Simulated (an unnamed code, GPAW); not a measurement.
## ZrS2 (model structure) sheet: optical absorption

Aim: how much light one layer of ZrS2 (model structure) absorbs, and at which energies. The structure is a model built here, which may or may not match a known phase. The cell is first relaxed with the unnamed code.

Method: DFT, LDA, plane-wave PAW (GPAW data sets), scalar-relativistic, RPA, optical limit, in GPAW 26.7.0.

Report form: the programs' logs are mostly left out.

### Step 1. The structure

The cell holds 3 atoms: 1 Zr and 2 S. Its edges and angles: a = 3.536 Å, b = 3.536 Å, c = 29.703 Å, α = 90.0°, β = 90.0°, γ = 120.0°. All Ti replaced by Zr in a single layer of TiS2. Vacuum lies along c. The height across the vacuum is the one that the program set for its solve, not the one typed.

As a file:

```cif
data_structure
_symmetry_space_group_name_H-M 'P 1'
_symmetry_Int_Tables_number 1
_cell_length_a 3.5365
_cell_length_b 3.5365
_cell_length_c 29.7028
_cell_angle_alpha 90.000
_cell_angle_beta 90.000
_cell_angle_gamma 120.000
_cell_volume 321.72
loop_
_atom_site_label
_atom_site_type_symbol
_atom_site_fract_x
_atom_site_fract_y
_atom_site_fract_z
_atom_site_occupancy
Zr1 Zr 0.00000 0.00000 0.31727 1
S2 S 0.33333 0.66667 0.26759 1
S3 S 0.66667 0.33333 0.36695 1
```

### Step 2. Relaxation

The structure was built or cut out here, so it is relaxed before any spectrum is computed.

This step: DFT, LDA, plane-wave PAW, default files, scalar-relativistic, relaxation (unnamed code).

The input, input.yaml:

```yaml
crystal:
  lattice:
    - [3.53649189, 0.0, 0.0]
    - [-1.76824595, 3.06269182, 0.0]
    - [0.0, 0.0, 18.8475]
  atoms:
    - { symbol: Zr, position: [0.0, 0.0, 0.5] }
    - { symbol: S, position: [0.33333333, 0.66666667, 0.42170327] }
    - { symbol: S, position: [0.66666667, 0.33333333, 0.57829673] }
  periodic: [true, true, false]
kpoints:
  mp_grid: { grid: [7, 7, 1] }
scf:
  occupations: { method: fermi_dirac, width: 0.05 }
hamiltonian:
  xc: lda
output:
  forces: true
  stress: true
relax:
  f_tol: 0.02
  max_steps: 50
  cell: {}
```

Started as:

```bash
> dft run input.yaml --threads 1 --pin off --max-ram 4096MiB --backend cpu --events-out ev --progress --plain --runs-dir out
```

Wall time 14 s (1 thread of Arm Neoverse V2, shared host); peak memory 0.42 GiB.

With the open boundary the program solves in a cell lengthened to 29.7 Å along the normal; volumes below are of that cell.

The steps of the relaxation:

| step | energy less that of the first step (eV) | largest force component (eV/Å) | volume (Å³) |
| --- | --- | --- | --- |
| 1 | 0.0000 | 0.0300 | 321.72 |
| 2 | -0.0256 | 0.1407 | 336.38 |
| 3 | -0.0243 | 0.1900 | 336.17 |
| 4 | -0.0276 | 0.0062 | 335.40 |
| 5 | -0.0277 | 0.0006 | 334.85 |
| 6* | -0.0281 | 0.0008 | 334.85 |

Relaxation steps marked * repeat the geometry before them on a plane-wave basis chosen anew for their cell, so energy and pressure can jump there. Relaxation step 3 was tried and not accepted.

The run keeps the 12 symmetry operations that it works with, so distortions that break them were not tested.

| cell as run | before | after | change |
| --- | --- | --- | --- |
| a (Å) | 3.536 | 3.608 | +2.0 % |
| b (Å) | 3.536 | 3.608 | +2.0 % |

The atoms that moved most (Å, along periodic axes as changes of fractional coordinates times the final cell, across vacuum about the mean position):

| atom | dx | dy | dz | length |
| --- | --- | --- | --- | --- |
| S3 | 0.000 | 0.000 | -0.036 | 0.036 |
| S2 | 0.000 | 0.000 | 0.036 | 0.036 |

Final coordinates:

```
Zr S
1.0
     3.60794    0.00000    0.00000
    -1.80397    3.12456    0.00000
     0.00000    0.00000   29.70279
Zr S
1 2
Cartesian
  0.0000 0.0000 9.4238
  0.0000 2.0830 7.9844
  1.8040 1.0415 10.8631
```

The relaxation ends with a largest force component of 7.9e-4 eV/Å.

### Step 3. Ground state

The self-consistent density comes first; it also tells whether there is a gap, which decides the occupations and the need for a Drude term.

This step: DFT, LDA, plane-wave PAW (GPAW data sets), scalar-relativistic, ground state (GPAW 26.7.0).

The cell differs from the one that the last finished run ended in (c 29.703 → 18.848 Å).

The input, gs.py:

```python
from ase import Atoms
from ase.dft.bandgap import bandgap
from gpaw import GPAW, PW, FermiDirac

atoms = Atoms(['Zr', 'S', 'S'],
              cell=[[3.60793619, 0.00000000, 0.00000000],
                    [-1.80396810, 3.12456439, 0.00000000],
                    [0.00000000, 0.00000000, 18.84750000]],
              scaled_positions=[[1.00000000, 0.00000000, 0.50000000],
                                [0.33333333, 0.66666667, 0.42362926],
                                [0.66666667, 0.33333333, 0.57637074]],
              pbc=[True, True, False])
atoms.calc = GPAW(mode=PW(500), xc='LDA', kpts={'size': (7, 7, 1), 'gamma': True},
                  occupations=FermiDirac(0.05), maxiter=150, txt='gs.txt')
print('energy (eV)', atoms.get_potential_energy())
print('Fermi level (eV)', atoms.calc.get_fermi_level())
print('valence electrons', atoms.calc.get_number_of_electrons())
print('gap (eV)', bandgap(atoms.calc, output=None)[0])
print('direct gap (eV)', bandgap(atoms.calc, direct=True, output=None)[0])
atoms.calc.write('gs.gpw')
```

Started as:

```bash
> OMP_NUM_THREADS=1 python gs.py
```

Numbers from this step:

- energy: -22.17 eV
- Fermi energy: -2.414 eV
- gap on the k-mesh: 1.009 eV
- direct gap on the mesh: 1.560 eV
- electrons: 24

There is a gap, 1.01 eV on this mesh (points off the mesh can give less), so no carriers' term is needed.

### Step 4. Bands for the response

The response needs many more empty bands than the density does.

This step: DFT, LDA, plane-wave PAW (GPAW data sets), scalar-relativistic, bands at fixed density (GPAW 26.7.0).

The input, nscf.py:

```python
from ase.dft.bandgap import bandgap
from gpaw import GPAW, FermiDirac

calc = GPAW('gs.gpw').fixed_density(kpts={'size': (18, 18, 1), 'gamma': True}, nbands=31, convergence={'bands': 25},
                                    occupations=FermiDirac(0.001), txt='nscf.txt')
print('gap (eV)', bandgap(calc, output=None)[0])
print('direct gap (eV)', bandgap(calc, direct=True, output=None)[0])
calc.write('full.gpw', mode='all')
```

Started as:

```bash
> OMP_NUM_THREADS=1 python nscf.py
```

Numbers from this step:

| Quantity | Value |
| --- | --- |
| gap on the k-mesh | 0.9708 eV |

### Step 5. Dielectric function, RPA

Transitions between filled and empty bands, summed over the zone, give the optical response, so mesh, band count and broadening shape it.

The induced potential is part of this response.

This step: DFT, LDA, plane-wave PAW (GPAW data sets), scalar-relativistic, RPA, optical limit (GPAW 26.7.0).

The input, df.py:

```python
from gpaw.response.df import DielectricFunction

df = DielectricFunction('full.gpw', frequencies={'type': 'nonlinear', 'domega0': 0.03, 'omega2': 8},
                        ecut=50,
                        eta=0.15,
                        nbands=25,
                        truncation='2D',
                        txt='df.txt')
for direction in ['x', 'z']:
    df.get_polarizability(xc='RPA', direction=direction, filename=f'df_{direction}.csv')
```

Started as:

```bash
> OMP_NUM_THREADS=1 python df.py
```

Read-outs, printed or worked out from the files:

```
static polarisability along x : 4.695 Å
```

Values under the direct gap are tails of Lorentzian lines. Absorbance of the free sheet, E ∥ x against photon energy; read off at these points:

| photon energy (eV) | absorbance of the free sheet, E ∥ x (%) |
| --- | --- |
| 0.00 | 0 |
| 0.20 | 0.00470 |
| 0.40 | 0.0197 |
| 0.60 | 0.0485 |
| 0.80 | 0.0989 |
| 1.00 | 0.189 |
| 1.20 | 0.371 |
| 1.40 | 0.844 |
| 1.60 | 2.03 |
| 1.80 | 3.92 |
| 2.00 | 7.01 |
| 2.20 | 9.81 |
| 2.36 | 10.8 |
| 2.40 | 10.8 |
| 2.60 | 8.46 |
| 2.80 | 5.36 |
| 3.00 | 5.20 |
| 3.20 | 4.51 |
| 3.40 | 3.25 |
| 3.60 | 3.49 |
| 3.80 | 4.26 |
| 4.00 | 5.05 |
| 4.20 | 6.81 |
| 4.40 | 7.00 |
| 4.60 | 7.32 |
| 4.80 | 8.24 |
| 5.00 | 10.7 |
| 5.20 | 12.2 |
| 5.40 | 12.4 |
| 5.60 | 13.4 |

Values under the direct gap are tails of Lorentzian lines. The Im polarisability per area by photon energy; read off at these points:

| photon energy (eV) | E ∥ x (Å) | E ∥ z (Å) |
| --- | --- | --- |
| 0.000 | 0 | 0 |
| 0.250 | 0.0463 | 1.4e-4 |
| 0.500 | 0.101 | 2.8e-4 |
| 0.750 | 0.175 | 4.4e-4 |
| 1.000 | 0.298 | 6.1e-4 |
| 1.250 | 0.563 | 8.1e-4 |
| 1.500 | 1.45 | 0.00110 |
| 1.750 | 3.16 | 0.00159 |
| 2.000 | 5.94 | 0.00278 |
| 2.250 | 8.14 | 0.00540 |
| 2.281 | 8.22 | 0.00586 |
| 2.500 | 7.19 | 0.00827 |
| 2.750 | 3.49 | 0.00945 |
| 3.000 | 2.87 | 0.00896 |
| 3.250 | 2.07 | 0.0106 |
| 3.500 | 1.46 | 0.0235 |
| 3.594 | 1.56 | 0.0255 |
| 3.750 | 1.81 | 0.0230 |
| 4.000 | 2.09 | 0.0181 |
| 4.250 | 2.83 | 0.0163 |
| 4.500 | 2.64 | 0.0127 |
| 4.750 | 2.83 | 0.0116 |
| 5.000 | 3.77 | 0.0148 |
| 5.250 | 4.20 | 0.0183 |
| 5.500 | 4.07 | 0.0182 |

The Re polarisability per area by photon energy:

| photon energy (eV) | E ∥ x (Å) | E ∥ z (Å) |
| --- | --- | --- |
| 0.00 | 4.69 | 0.331 |
| 0.25 | 4.73 | 0.332 |
| 0.50 | 4.85 | 0.332 |
| 0.75 | 5.07 | 0.333 |
| 1.00 | 5.44 | 0.333 |
| 1.25 | 6.06 | 0.335 |
| 1.50 | 7.01 | 0.336 |
| 1.75 | 7.54 | 0.338 |
| 2.00 | 7.00 | 0.341 |
| 2.25 | 4.18 | 0.344 |
| 2.50 | 0.109 | 0.344 |
| 2.75 | -0.539 | 0.344 |
| 3.00 | 0.429 | 0.347 |
| 3.25 | 0.374 | 0.352 |
| 3.50 | 1.36 | 0.354 |
| 3.75 | 1.95 | 0.344 |
| 4.00 | 2.39 | 0.343 |
| 4.25 | 2.24 | 0.345 |
| 4.50 | 2.09 | 0.348 |
| 4.75 | 2.39 | 0.355 |
| 5.00 | 2.47 | 0.362 |
| 5.25 | 1.60 | 0.364 |
| 5.50 | 1.33 | 0.366 |

The absorbance of the free sheet, E ∥ x has a distinct peak at 2.36 eV. 

### Step 6. What came out

| Quantity | Value |
| --- | --- |
| static polarisability along x | 4.69 Å |

What this shows: At this level (LDA, RPA) the ZrS2 sheet has a static in-plane polarisability of 4.69 Å and absorbs 10.4 % of green light at normal incidence. On the mesh the gap is 0.97 eV and the least direct gap 1.56 eV, so on this mesh the band edges lie at different points. Excitons and phonon-assisted transitions are missing; LDA gaps are as a rule too small, which pulls the onset down and the polarisability up. The sum runs over mesh points, so small or evenly spaced maxima can still be ripples of the mesh. The curves end at 6 eV, about where the summed bands run out. GPAW gives the polarisability directly, with the Coulomb interaction cut off across the sheet. In this version of GPAW the matrix elements of the optical limit are incomplete, which can lower ε − 1 by up to a tenth where first-row anions or d states rule, and shift it by more in d metals.

[Machine, clock and banner lines and Python warnings are left out of the logs.]

[Logs are printed without paths, hosts, clocks, repeated set-up lines and the standing remarks that a program may print on its own settings, such as how far it seeks lower states.]

[Hosts, paths, dates, database ids (printed as entryN), source tags and the programs' standing remarks are cut or masked in the printed files.]
